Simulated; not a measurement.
## MgF2 (P4_2/mnm): V_Mg, q = +1

How does the lattice of MgF2 (P4_2/mnm) respond to V_Mg at charge +1, and which states lie at the filling edge? The model is a cell of 36 host atoms with 1 Mg taken out.

Program: an electronic-structure code. Level of theory: plane-wave PAW DFT, PBEsol; relaxation and single points of a defect supercell at fixed charge in a uniform background. Results are calculated unless marked as measured.

In doubt: warnings of the run leave room for a lower electronic state, so energies may not be the lowest and differences between runs may mislead.

### 1. The structure

The cell holds 35 atoms: 11 Mg and 24 F. Its edges and angles: a = 6.561 Å, b = 6.561 Å, c = 9.191 Å, α = 90.0°, β = 90.0°, γ = 90.0°. It derives from MgF2 (space group P4_2/mnm). Nearest the centre at fractional (0.500, 0.500, 0.667): F28 at 1.99 Å, F33 at 1.99 Å, F35 at 2.00 Å, F24 at 2.00 Å, F20 at 2.00 Å, F31 at 2.00 Å, Mg16 at 3.06 Å, Mg4 at 3.06 Å. The cell carries charge +1.

Screening for the image-charge correction: ε∞ = (2.03, 2.03, 2.06), ε0 = (5.73, 5.73, 4.84), computed on the host (DFPT, PBEsol).

The cell's shortest repeat is 6.6 Å.

Spin is on, and the cell's moment is fixed at 1 μB.

### 2. Relaxing the atoms, PBEsol

Random displacements of about 0.05 Å break the site symmetry at the start, so that the relaxation can reach a distorted minimum if there is one. Forces are taken at one point at (¼, ¼, ¼). The cell holds 1 electron fewer than the neutral one, with a uniform background that keeps it neutral on the whole. The electron count is odd, so at least one spin is unpaired; this run locks the moment at 1 μB.

A first try with fixed occupations did not converge (60 cycles in all, 22 s). This run has a Fermi–Dirac width of 0.01 eV.

Input file qp1_M1.relax_smeared/input.yaml:

```yaml
crystal:
  lattice:
    - [4.63936861, 4.63936861, 0.0]
    - [-4.63936861, 4.63936861, 0.0]
    - [0.0, 0.0, 9.19092355]
  atoms:
    - { symbol: Mg, position: [0.0, 0.5, 0.16666667] }
    - { symbol: Mg, position: [0.5, 0.0, 0.16666667] }
    - { symbol: Mg, position: [0.0, 0.0, 0.0] }
    - { symbol: Mg, position: [0.5, 0.5, 0.0] }
    - { symbol: F, position: [0.19653738, 0.5, 0.0] }
    - { symbol: F, position: [0.69653738, 0.0, 0.0] }
    - { symbol: F, position: [0.0, 0.19653738, 0.16666667] }
    - { symbol: F, position: [0.5, 0.69653738, 0.16666667] }
    - { symbol: F, position: [0.30346262, 0.0, 0.0] }
    - { symbol: F, position: [0.80346262, 0.5, 0.0] }
    - { symbol: F, position: [0.0, 0.80346262, 0.16666667] }
    - { symbol: F, position: [0.5, 0.30346262, 0.16666667] }
    - { symbol: Mg, position: [0.0, 0.5, 0.5] }
    - { symbol: Mg, position: [0.5, 0.0, 0.5] }
    - { symbol: Mg, position: [0.0, 0.0, 0.33333333] }
    - { symbol: Mg, position: [0.5, 0.5, 0.33333333] }
    - { symbol: F, position: [0.19653738, 0.5, 0.33333333] }
    - { symbol: F, position: [0.69653738, 0.0, 0.33333333] }
    - { symbol: F, position: [0.0, 0.19653738, 0.5] }
    - { symbol: F, position: [0.5, 0.69653738, 0.5] }
    - { symbol: F, position: [0.30346262, 0.0, 0.33333333] }
    - { symbol: F, position: [0.80346262, 0.5, 0.33333333] }
    - { symbol: F, position: [0.0, 0.80346262, 0.5] }
    - { symbol: F, position: [0.5, 0.30346262, 0.5] }
    - { symbol: Mg, position: [0.0, 0.5, 0.83333333] }
    - { symbol: Mg, position: [0.5, 0.0, 0.83333333] }
    - { symbol: Mg, position: [0.0, 0.0, 0.66666667] }
    - { symbol: F, position: [0.19653738, 0.5, 0.66666667] }
    - { symbol: F, position: [0.69653738, 0.0, 0.66666667] }
    - { symbol: F, position: [0.0, 0.19653738, 0.83333333] }
    - { symbol: F, position: [0.5, 0.69653738, 0.83333333] }
    - { symbol: F, position: [0.30346262, 0.0, 0.66666667] }
    - { symbol: F, position: [0.80346262, 0.5, 0.66666667] }
    - { symbol: F, position: [0.0, 0.80346262, 0.83333333] }
    - { symbol: F, position: [0.5, 0.30346262, 0.83333333] }
  host:
    repeats: [1, 1, 3]
    atoms:
      - { symbol: Mg, position: [0.0, 0.5, 0.5] }
      - { symbol: Mg, position: [0.5, 0.0, 0.5] }
      # ... 10 more atoms of the perfect host
total_charge: 1
basis:
  ecutwfc: 420
  xc_grid: 2
hamiltonian:
  xc: pbesol
  pseudopotentials: { kind: paw, paw: { folder: soft_1 }, xc_functional: pbe }
kpoints:
  mp_grid: { grid: [1, 1, 1], shift: [0.25, 0.25, 0.25] }
magnetization:
  spin_polarized: true
  initial_magnetization: 1
  spin_locking: { lock_magnetization: hard }
scf:
  occupations: { method: fermi_dirac, width: 0.01 }
  max_iter: 60
output:
  forces: true
  charged_corrections:
    epsilon: [2.03, 2.03, 2.06]
    static_epsilon: [5.73, 5.73, 4.84]
    defect_position: [0.5, 0.5, 0.666667]
relax:
  f_tol: 0.02
  max_steps: 80
  random_displacement: { amplitude: 0.05, seed: 9441 }
checkpoint:
  write: "../qp1_M1.relax_smeared.run"
  compress: false
  write_wavefunctions: true
  write_every: 100000
```

On the command line:

```console
> dft run input.yaml --threads 4 --pin off --max-ram 7536MiB --backend cpu --events-out ev --progress --plain --runs-dir out
```

Numbers of over 12 decimals in the logs are rounded to 6 here.

Log:

```text
[... repeated set-up lines and file paths are left out, and long positions are rounded to six places ...]
Engine: dft, aarch64-unknown-linux-gnu
Pseudopotentials: kind: paw
Pseudopotential: Mg, paw, valence charge 10, recommended cutoff 420 eV (normal), soft_1/Mg.paw
Pseudopotential: F, paw, valence charge 7, recommended cutoff 420 eV (normal), soft_1/F.paw
Functional definition: PBEsol
  exchange = pbesol_x
  correlation = pbesol_c
Crystal: 35 atoms, lattice volume = 395.646 Å³
Basis set: ecut = 420 eV, 7731 PW (Γ), exchange–correlation on 90×90×128 points (8 copies of the dense FFT grid, shifted against one another)
Bands: 174, of which v1, the nominal top of the filled ones, is band 139 counted from 1 (138 counted from 0)
Symmetry: 1 space group operations
k-points: 1
Non-local potential: Mg, projectors of the file, l = 0: 3, l = 1: 2, l = 2: 1
Non-local potential: F, projectors of the file, l = 0: 2, l = 1: 2, l = 2: 1
PAW form: soft (Blöchl's): semilocal exchange-correlation on the pseudo side does not see the compensation charge
PAW frozen core: Mg, regenerated for the run's functional, and the local potential with it (the file was generated under x = pbe(κ = 0.804, μ = 0.219515), c = pbe(β = 0.066725))
PAW frozen core: F, regenerated for the run's functional, and the local potential with it (the file was generated under x = pbe(κ = 0.804, μ = 0.219515), c = pbe(β = 0.066725))
PAW one-centre angular grid: Mg, 110 points (default); XC on 64 Gauss nodes
PAW one-centre angular grid: F, 110 points (default); XC on 64 Gauss nodes
Initial density: superposition of atomic densities (chi_scale 0.1, normalization cell, long waves kept (reshape's long-wave potential 0.77 eV rms))
Starting moments: Σ|m| = 1 μB on 35 of 35 sites
Initial wavefunctions: pseudopotential atomic-orbital guess
Functional: x = pbesol(κ = 0.804, μ = 0.123457), c = pbesol(β = 0.046)
SCF iter   1: F=—  HF=-40310.155144 eV  |F-HF|=—  |Δ(HF+E_count)|=         —  Δρ=7.54e-2 (↑6.33e-2 ↓7.54e-2)  dr2=6.94e1  dr2_m=5.68e-1  M=1.000 μB ∫|m|=1.064 μB  β_m=0.30  ethr=3.10e-3  ⟨swp⟩=6.0  Hψ=1356  notcnv=0  defer=26
preconditioner: auto → Resta (q_TF=auto, 2.571 Å⁻¹)  ε∞=3.1  [insulator: Δε(μ)=0.257 eV  Ē_g=17.806 eV  σ=0.010 eV  W_gap=1.00  n_scr=122 (ndim 8)  ℏωp=25.7 eV  f_vac=0.019  D(μ)=0.00/eV (n_scr^D=0)  ε∞_Penn≈3.1]
spin=Collinear: Resta preconditioning applied to the charge; magnetization (m = ρ↑ − ρ↓) channel mixes plain (no charge-response kernel on spin).
SCF iter   2: F=—  HF=-40300.651946 eV  |F-HF|=—  |Δ(HF+E_count)|=    9.50e0  Δρ=6.23e-2 (↑4.79e-2 ↓6.23e-2)  dr2=4.64e1  dr2_m=4.64e-1  M=1.000 μB ∫|m|=1.069 μB  β_m=0.34  ethr=3.10e-3  ⟨swp⟩=3.0  Hψ=671  notcnv=0  defer=60
SCF iter   3: F=—  HF=-40296.859161 eV  |F-HF|=—  |Δ(HF+E_count)|=    3.79e0  Δρ=5.11e-2 (↑3.70e-2 ↓5.11e-2)  dr2=2.88e1  dr2_m=3.44e-1  M=1.000 μB ∫|m|=1.067 μB  β_m=0.34  ethr=3.10e-3  ⟨swp⟩=3.0  Hψ=616  notcnv=0  defer=56
SCF iter   4: F=—  HF=-40295.494173 eV  |F-HF|=—  |Δ(HF+E_count)|=    1.36e0  Δρ=6.24e-2 (↑4.33e-2 ↓6.24e-2)  dr2=4.36e1  dr2_m=8.63e-1  M=1.000 μB ∫|m|=1.096 μB  β_m=0.29  ethr=3.10e-3  ⟨swp⟩=3.0  Hψ=619  notcnv=0  defer=52
SCF iter   5: F=—  HF=-40293.734339 eV  |F-HF|=—  |Δ(HF+E_count)|=    1.76e0  Δρ=5.38e-2 (↑2.98e-2 ↓5.38e-2)  dr2=2.50e1  dr2_m=7.49e-1  M=1.000 μB ∫|m|=1.092 μB  β_m=0.29  ethr=3.10e-3  ⟨swp⟩=2.0  Hψ=608  notcnv=0  defer=52
SCF iter   6: F=—  HF=-40292.265512 eV  |F-HF|=—  |Δ(HF+E_count)|=    1.47e0  Δρ=3.56e-2 (↑2.17e-2 ↓3.56e-2)  dr2=1.35e1  dr2_m=5.98e-1  M=1.000 μB ∫|m|=1.343 μB  β_m=0.30  ethr=3.10e-3  ⟨swp⟩=3.0  Hψ=348  notcnv=0  defer=52
SCF iter   7: F=—  HF=-40293.512639 eV  |F-HF|=—  |Δ(HF+E_count)|=    1.25e0  Δρ=7.04e-2 (↑4.13e-2 ↓7.04e-2)  dr2=5.78e1  dr2_m=1.21e0  M=1.000 μB ∫|m|=1.121 μB  β_m=0.23  ethr=3.10e-3  ⟨swp⟩=2.0  Hψ=564  notcnv=0  defer=52  recentre
SCF iter   8: F=—  HF=-40292.239237 eV  |F-HF|=—  |Δ(HF+E_count)|=    1.27e0  Δρ=5.78e-2 (↑3.53e-2 ↓5.78e-2)  dr2=4.02e1  dr2_m=1.05e0  M=1.000 μB ∫|m|=1.130 μB  β_m=0.15  ethr=3.10e-3  ⟨swp⟩=2.5  Hψ=563  notcnv=0  defer=52
SCF iter   9: F=—  HF=-40292.082191 eV  |F-HF|=—  |Δ(HF+E_count)|=   1.57e-1  Δρ=4.35e-2 (↑3.15e-2 ↓4.35e-2)  dr2=2.19e1  dr2_m=5.78e-1  M=1.000 μB ∫|m|=1.092 μB  β_m=0.58  ethr=3.10e-3  ⟨swp⟩=2.0  Hψ=417  notcnv=0  defer=52
SCF iter  10: F=—  HF=-40292.601965 eV  |F-HF|=—  |Δ(HF+E_count)|=   5.20e-1  Δρ=4.59e-2 (↑3.68e-2 ↓4.59e-2)  dr2=3.00e1  dr2_m=5.09e-1  M=1.000 μB ∫|m|=1.111 μB  β_m=0.39  ethr=3.10e-3  ⟨swp⟩=3.0  Hψ=483  notcnv=0  defer=52
SCF iter  11: F=—  HF=-40291.464003 eV  |F-HF|=—  |Δ(HF+E_count)|=    1.14e0  Δρ=2.89e-2 (↑1.74e-2 ↓2.89e-2)  dr2=8.77e0  dr2_m=4.62e-1  M=1.000 μB ∫|m|=1.468 μB  β_m=0.33  ethr=3.10e-3  ⟨swp⟩=2.5  Hψ=368  notcnv=0  defer=52
SCF iter  12: F=—  HF=-40291.268786 eV  |F-HF|=—  |Δ(HF+E_count)|=   1.95e-1  Δρ=4.45e-2 (↑1.74e-2 ↓4.45e-2)  dr2=1.76e1  dr2_m=9.50e-1  M=1.000 μB ∫|m|=1.540 μB  β_m=0.24  ethr=3.10e-3  ⟨swp⟩=2.0  Hψ=362  notcnv=0  defer=52
SCF iter  13: F=—  HF=-40291.373335 eV  |F-HF|=—  |Δ(HF+E_count)|=   1.05e-1  Δρ=3.01e-2 (↑1.56e-2 ↓3.01e-2)  dr2=7.73e0  dr2_m=4.32e-1  M=1.000 μB ∫|m|=1.254 μB  β_m=0.21  ethr=3.10e-3  ⟨swp⟩=2.0  Hψ=313  notcnv=0  defer=52
SCF iter  14: F=—  HF=-40291.079872 eV  |F-HF|=—  |Δ(HF+E_count)|=   2.93e-1  Δρ=2.53e-2 (↑9.71e-3 ↓2.53e-2)  dr2=3.71e0  dr2_m=5.71e-1  M=1.000 μB ∫|m|=1.686 μB  β_m=0.17  ethr=2.79e-3  ⟨swp⟩=1.5  Hψ=350  notcnv=0  defer=52
SCF iter  15: F=—  HF=-40291.103783 eV  |F-HF|=—  |Δ(HF+E_count)|=   2.39e-2  Δρ=3.32e-2 (↑1.66e-2 ↓3.32e-2)  dr2=1.07e1  dr2_m=4.78e-1  M=1.000 μB ∫|m|=1.407 μB  β_m=0.13  ethr=1.34e-3  ⟨swp⟩=1.5  Hψ=350  notcnv=0  defer=52  recentre
SCF iter  16: F=—  HF=-40291.012060 eV  |F-HF|=—  |Δ(HF+E_count)|=   9.17e-2  Δρ=1.55e-2 (↑8.43e-3 ↓1.55e-2)  dr2=1.65e0  dr2_m=2.16e-1  M=1.000 μB ∫|m|=1.547 μB  β_m=0.07  ethr=1.34e-3  ⟨swp⟩=1.5  Hψ=299  notcnv=0  defer=52
SCF iter  17: F=—  HF=-40291.038742 eV  |F-HF|=—  |Δ(HF+E_count)|=   2.67e-2  Δρ=2.34e-2 (↑6.49e-3 ↓2.34e-2)  dr2=3.28e0  dr2_m=4.83e-1  M=1.000 μB ∫|m|=1.955 μB  β_m=0.04  ethr=5.95e-4  ⟨swp⟩=2.0  Hψ=307  notcnv=0  defer=52
SCF iter  18: F=—  HF=-40290.992611 eV  |F-HF|=—  |Δ(HF+E_count)|=   4.61e-2  Δρ=1.62e-2 (↑4.95e-3 ↓1.62e-2)  dr2=1.10e0  dr2_m=2.88e-1  M=1.000 μB ∫|m|=2.075 μB  β_m=0.11  ethr=5.95e-4  ⟨swp⟩=1.0  Hψ=349  notcnv=0  defer=52
SCF iter  19: F=—  HF=-40291.053283 eV  |F-HF|=—  |Δ(HF+E_count)|=   6.07e-2  Δρ=1.77e-2 (↑8.05e-3 ↓1.77e-2)  dr2=1.50e0  dr2_m=3.13e-1  M=1.000 μB ∫|m|=2.186 μB  β_m=0.14  ethr=3.97e-4  ⟨swp⟩=2.0  Hψ=366  notcnv=0  defer=52
[...]
SCF iter   4: F=—  HF=-40291.748172 eV  |F-HF|=—  |Δ(HF+E_count)|=   2.66e-9  Δρ=4.71e-6 (↑4.71e-6 ↓3.07e-6)  dr2=1.04e-7  dr2_m=2.87e-8  M=1.000 μB ∫|m|=2.691 μB  β_m=0.14  ethr=2.69e-11  ⟨swp⟩=1.5  Hψ=301  notcnv=0  defer=52
SCF iter   5: F=-40291.748172 eV  HF=-40291.748172 eV  |F-HF|=1.44e-8  |Δ(HF+E_count)|=   1.03e-8  Δρ=2.02e-6 (↑1.08e-6 ↓2.02e-6)  dr2=2.03e-8  dr2_m=4.23e-9  M=1.000 μB ∫|m|=2.691 μB  ethr=2.69e-11  ⟨swp⟩=2.0  Hψ=837  notcnv=0
SCF 9 converged in 5 iterations: F = -40291.748172 eV  dr2 = 2.03e-8
relax step   9: F+E_penalty+E_count = -40291.74817234 eV  Δ(F+E_penalty+E_count) = -2.304e-8 eV  max|allowed force component| = 1.720e-2 eV/Å  Δτ_max = 0.0000 Å  (5 SCF iters, accepted)
NSCF: frozen V_eff on 1 k-points
the band table was solved once a step of the walk had ended and its energy, with any forces and stress, was formed, with the checks that follow a solve (1513 applications of the Hamiltonian). They found nothing against the state; [...]
SCF converged after 5 iterations
Magnetization: 1.0000 μB (139.0000 up, 138.0000 down)
Absolute magnetization: 2.6951 μB (∫|ρ↑−ρ↓|, with the PAW one-centre terms)
Spin contamination: 0.8762 ħ² per cell (⟨S²⟩ above its minimum at these occupations)
Per-site moments (μB) at R_I (Å): [(-2.1121781476008714e-5, 0.811326), (3.0048889021357023e-6, 0.815290), (-0.00041598, 0.815657), [... 32 left out ...]
Free energy (F): -40291.748172 eV
Harris-Foulkes:  -40291.748172 eV  (|F-HF|=1.44e-8)
Internal energy: -40291.744525 eV  (E = F + TS)
E sigma→0 (E₀):  -40291.746348 eV
Entropy (-TS):   -0.003648 eV (-0.104 meV/atom)
Fermi energy:    1.385623 (↑ 1.376051, ↓ 1.392788) eV
--- Per-component energies (eV) ---
  E_band       = -4776.215599
  E_kinetic    = 5523.984866
  E_local      = -32965.761223  (includes V_loc(G=0)·N_el)
  E_nonlocal   = 4248.699151
  E_hartree    = 11672.994556
  E_xc         = -2111.079962
  E_vxc        = -2725.966323  (∫ρ·V_xc dr)
  E_paw        = -7939.965871  (= ΣΔE_a)
  E_vpaw       = -2203.175410  (= ΣTr[D̂ρ^β])
  E_aug_tail   = 0.014155  (compensation charges beyond the density's cutoff)
  E_ewald      = -18722.296306
  E_core_change = 1.666109  (= ΣΔE_core)
  E_smearing   = -0.003648  (= −TS)
  E_closure    = -0.000000  (closes the sum)
  E_deformation_potential = 12.218585  (in the stress; not in F)
  Σ components = -40291.748172   (vs F -40291.748172, Δ=0.00e0)
--- Forces (eV/Å), atoms counted from 1 ---
  atom   1  Mg     0.00224634     0.00385241    -0.00081086
  atom   2  Mg    -0.00008929    -0.00534688    -0.00014220
  atom   3  Mg     0.00066818    -0.00321025     0.00883041
  atom   4  Mg    -0.00060718    -0.00080847     0.00375638
  atom   5  F      0.00345628    -0.00360193    -0.00423850
  atom   6  F      0.00682914    -0.00196075    -0.00061412
  atom   7  F     -0.00543326     0.00101974    -0.00011168
  atom   8  F      0.00604184    -0.00225894     0.00587484
  atom   9  F     -0.00562603     0.00584558    -0.00147514
  atom  10  F     -0.00022205     0.00261853    -0.00348296
  atom  11  F      0.00239728    -0.00223704    -0.00242561
  atom  12  F     -0.00344785     0.00023395     0.00225252
  atom  13  Mg    -0.00143589     0.00472358     0.00217529
  atom  14  Mg    -0.00313971     0.00217107    -0.00473750
  atom  15  Mg     0.00693247     0.00098853    -0.00617340
  atom  16  Mg    -0.00355679    -0.00165054     0.00064651
  atom  17  F      0.00088475    -0.00108082     0.00057422
  atom  18  F     -0.00071769     0.00040993     0.00383465
  atom  19  F     -0.00305111    -0.00092854     0.00424099
  atom  20  F     -0.00039834    -0.00426917     0.00068377
  atom  21  F     -0.00598680     0.00699630     0.00158313
  atom  22  F      0.00269877     0.00217221    -0.00085087
  atom  23  F     -0.00381451     0.00723260    -0.00204186
  atom  24  F     -0.00232325    -0.00469083    -0.00217623
  atom  25  Mg    -0.00446341    -0.00296583    -0.01719898
  atom  26  Mg     0.00134579     0.00578411     0.00699043
  atom  27  Mg    -0.00030461    -0.00890976    -0.00211931
  atom  28  F      0.01421556    -0.00118297     0.01081862
  atom  29  F      0.00031484     0.00201071     0.00140690
  atom  30  F      0.00129164    -0.00538874    -0.00231883
  atom  31  F     -0.00002618     0.00777018    -0.00780924
  atom  32  F     -0.00390044     0.00100421    -0.00123698
  atom  33  F      0.00196349    -0.00748913     0.01072809
  atom  34  F     -0.00538687     0.00886620     0.00049272
  atom  35  F      0.00261961    -0.00566791    -0.00493063
  max |Σ_I F_I| component: 5.13e-5 eV/Å
--- Charged-cell corrections in eV (Makov–Payne, q = +1.000 e, ε = [5.730, 5.730, 4.840]) ---
  F (periodic)     = -40291.748172  (uncorrected; the corrections below are reported, never added to it)
  E_corr1          = +0.480009  (monopole, q²α_M/2ε̄L, of the cell on which ε is isotropic)
  F Makov-Payne    = -40291.268163  (F + E_corr1; no measured alignment; for a localised charge, not one spread in a band: unchecked)
  no potential alignment in this run, which stands beside a crystal: run the host's input off dft write-host-input, and read the two finished runs by dft place-levels (neither reads a slab, a wire or a sheet, whose cell leaves a vacuum)
--- Band table (eV) ---
  k-point 0 ↑: bands = ["-68.8355", "-68.7911", "-68.7904", "-68.7807", [... 166 left out ...] "17.1813", "17.3233", "17.4400", "17.4940"]
  k-point 0 ↓: bands = ["-68.8355", "-68.7926", "-68.7904", "-68.7826", [... 166 left out ...] "17.1904", "17.3332", "17.4418", "17.4970"]
--- Relaxed structure (9 steps of the walk, 8 accepted, 0 SCFs on fresh bases) ---
  F+E_penalty+E_count = -40291.74817234 eV   max|allowed force component| = 1.720e-2 eV/Å
  atoms:
    - { symbol: Mg, position: [0.000286, 0.501109, 0.166751] }
    - { symbol: Mg, position: [0.500753, 0.000901, 0.166299] }
    - { symbol: Mg, position: [-0.001022, 0.001148, -5.9761966761934354e-5] }
    - { symbol: Mg, position: [0.500905, 0.500157, -0.000661] }
    - { symbol: F, position: [0.199100, 0.508615, 0.006225] }
    - { symbol: F, position: [0.696959, 0.004191, -9.14929908108251e-5] }
    - { symbol: F, position: [0.004870, 0.196884, 0.166726] }
    - { symbol: F, position: [0.504501, 0.699617, 0.165427] }
    - { symbol: F, position: [0.303266, -0.003826, -0.001042] }
    - { symbol: F, position: [0.802350, 0.492833, 0.004838] }
    - { symbol: F, position: [-0.003363, 0.805262, 0.166875] }
    - { symbol: F, position: [0.496316, 0.302109, 0.166273] }
    - { symbol: Mg, position: [-0.001280, 0.501261, 0.485247] }
    - { symbol: Mg, position: [0.500394, 0.004305, 0.503650] }
    - { symbol: Mg, position: [0.001988, 0.001171, 0.333611] }
    - { symbol: Mg, position: [0.499992, 0.501428, 0.332033] }
    - { symbol: F, position: [0.198274, 0.510030, 0.328335] }
    - { symbol: F, position: [0.697742, 0.004094, 0.333920] }
    - { symbol: F, position: [0.002881, 0.197711, 0.496853] }
    - { symbol: F, position: [0.531428, 0.710716, 0.480656] }
    - { symbol: F, position: [0.304540, -0.001521, 0.333410] }
    - { symbol: F, position: [0.801945, 0.492424, 0.327094] }
    - { symbol: F, position: [-0.002604, 0.804864, 0.496779] }
    - { symbol: F, position: [0.480071, 0.297921, 0.484159] }
    - { symbol: Mg, position: [0.002221, 0.500874, 0.848400] }
    - { symbol: Mg, position: [0.501250, -0.002703, 0.830015] }
    - { symbol: Mg, position: [0.001031, 0.001001, 0.666811] }
    - { symbol: F, position: [0.159641, 0.503493, 0.666322] }
    - { symbol: F, position: [0.698747, 0.013558, 0.667424] }
    - { symbol: F, position: [0.004403, 0.197459, 0.836606] }
    - { symbol: F, position: [0.515914, 0.703135, 0.846381] }
    - { symbol: F, position: [0.302881, -0.012020, 0.665995] }
    - { symbol: F, position: [0.840568, 0.501368, 0.667804] }
    - { symbol: F, position: [-0.002684, 0.804483, 0.836922] }
    - { symbol: F, position: [0.472948, 0.291336, 0.850021] }
```

The job ended after 1.9 min (4 threads of Arm Neoverse V2, shared host; peak memory 1.1 GiB).

[end of part 1 of 2]

[Logs are printed without paths, hosts, clocks, repeated set-up lines and the standing remarks that a program may print on its own settings, such as how far it seeks lower states.]

[Hosts, paths, dates, database ids (printed as entryN), source tags and the programs' standing remarks are cut or masked in the printed files.]

[A defect's name tells the site on which it was built; relaxed atoms can leave that site.]

[For some hosts the program warned that the k-mesh of the response run may be too coarse for force constants and the static dielectric constant; such warnings are not shown here.]
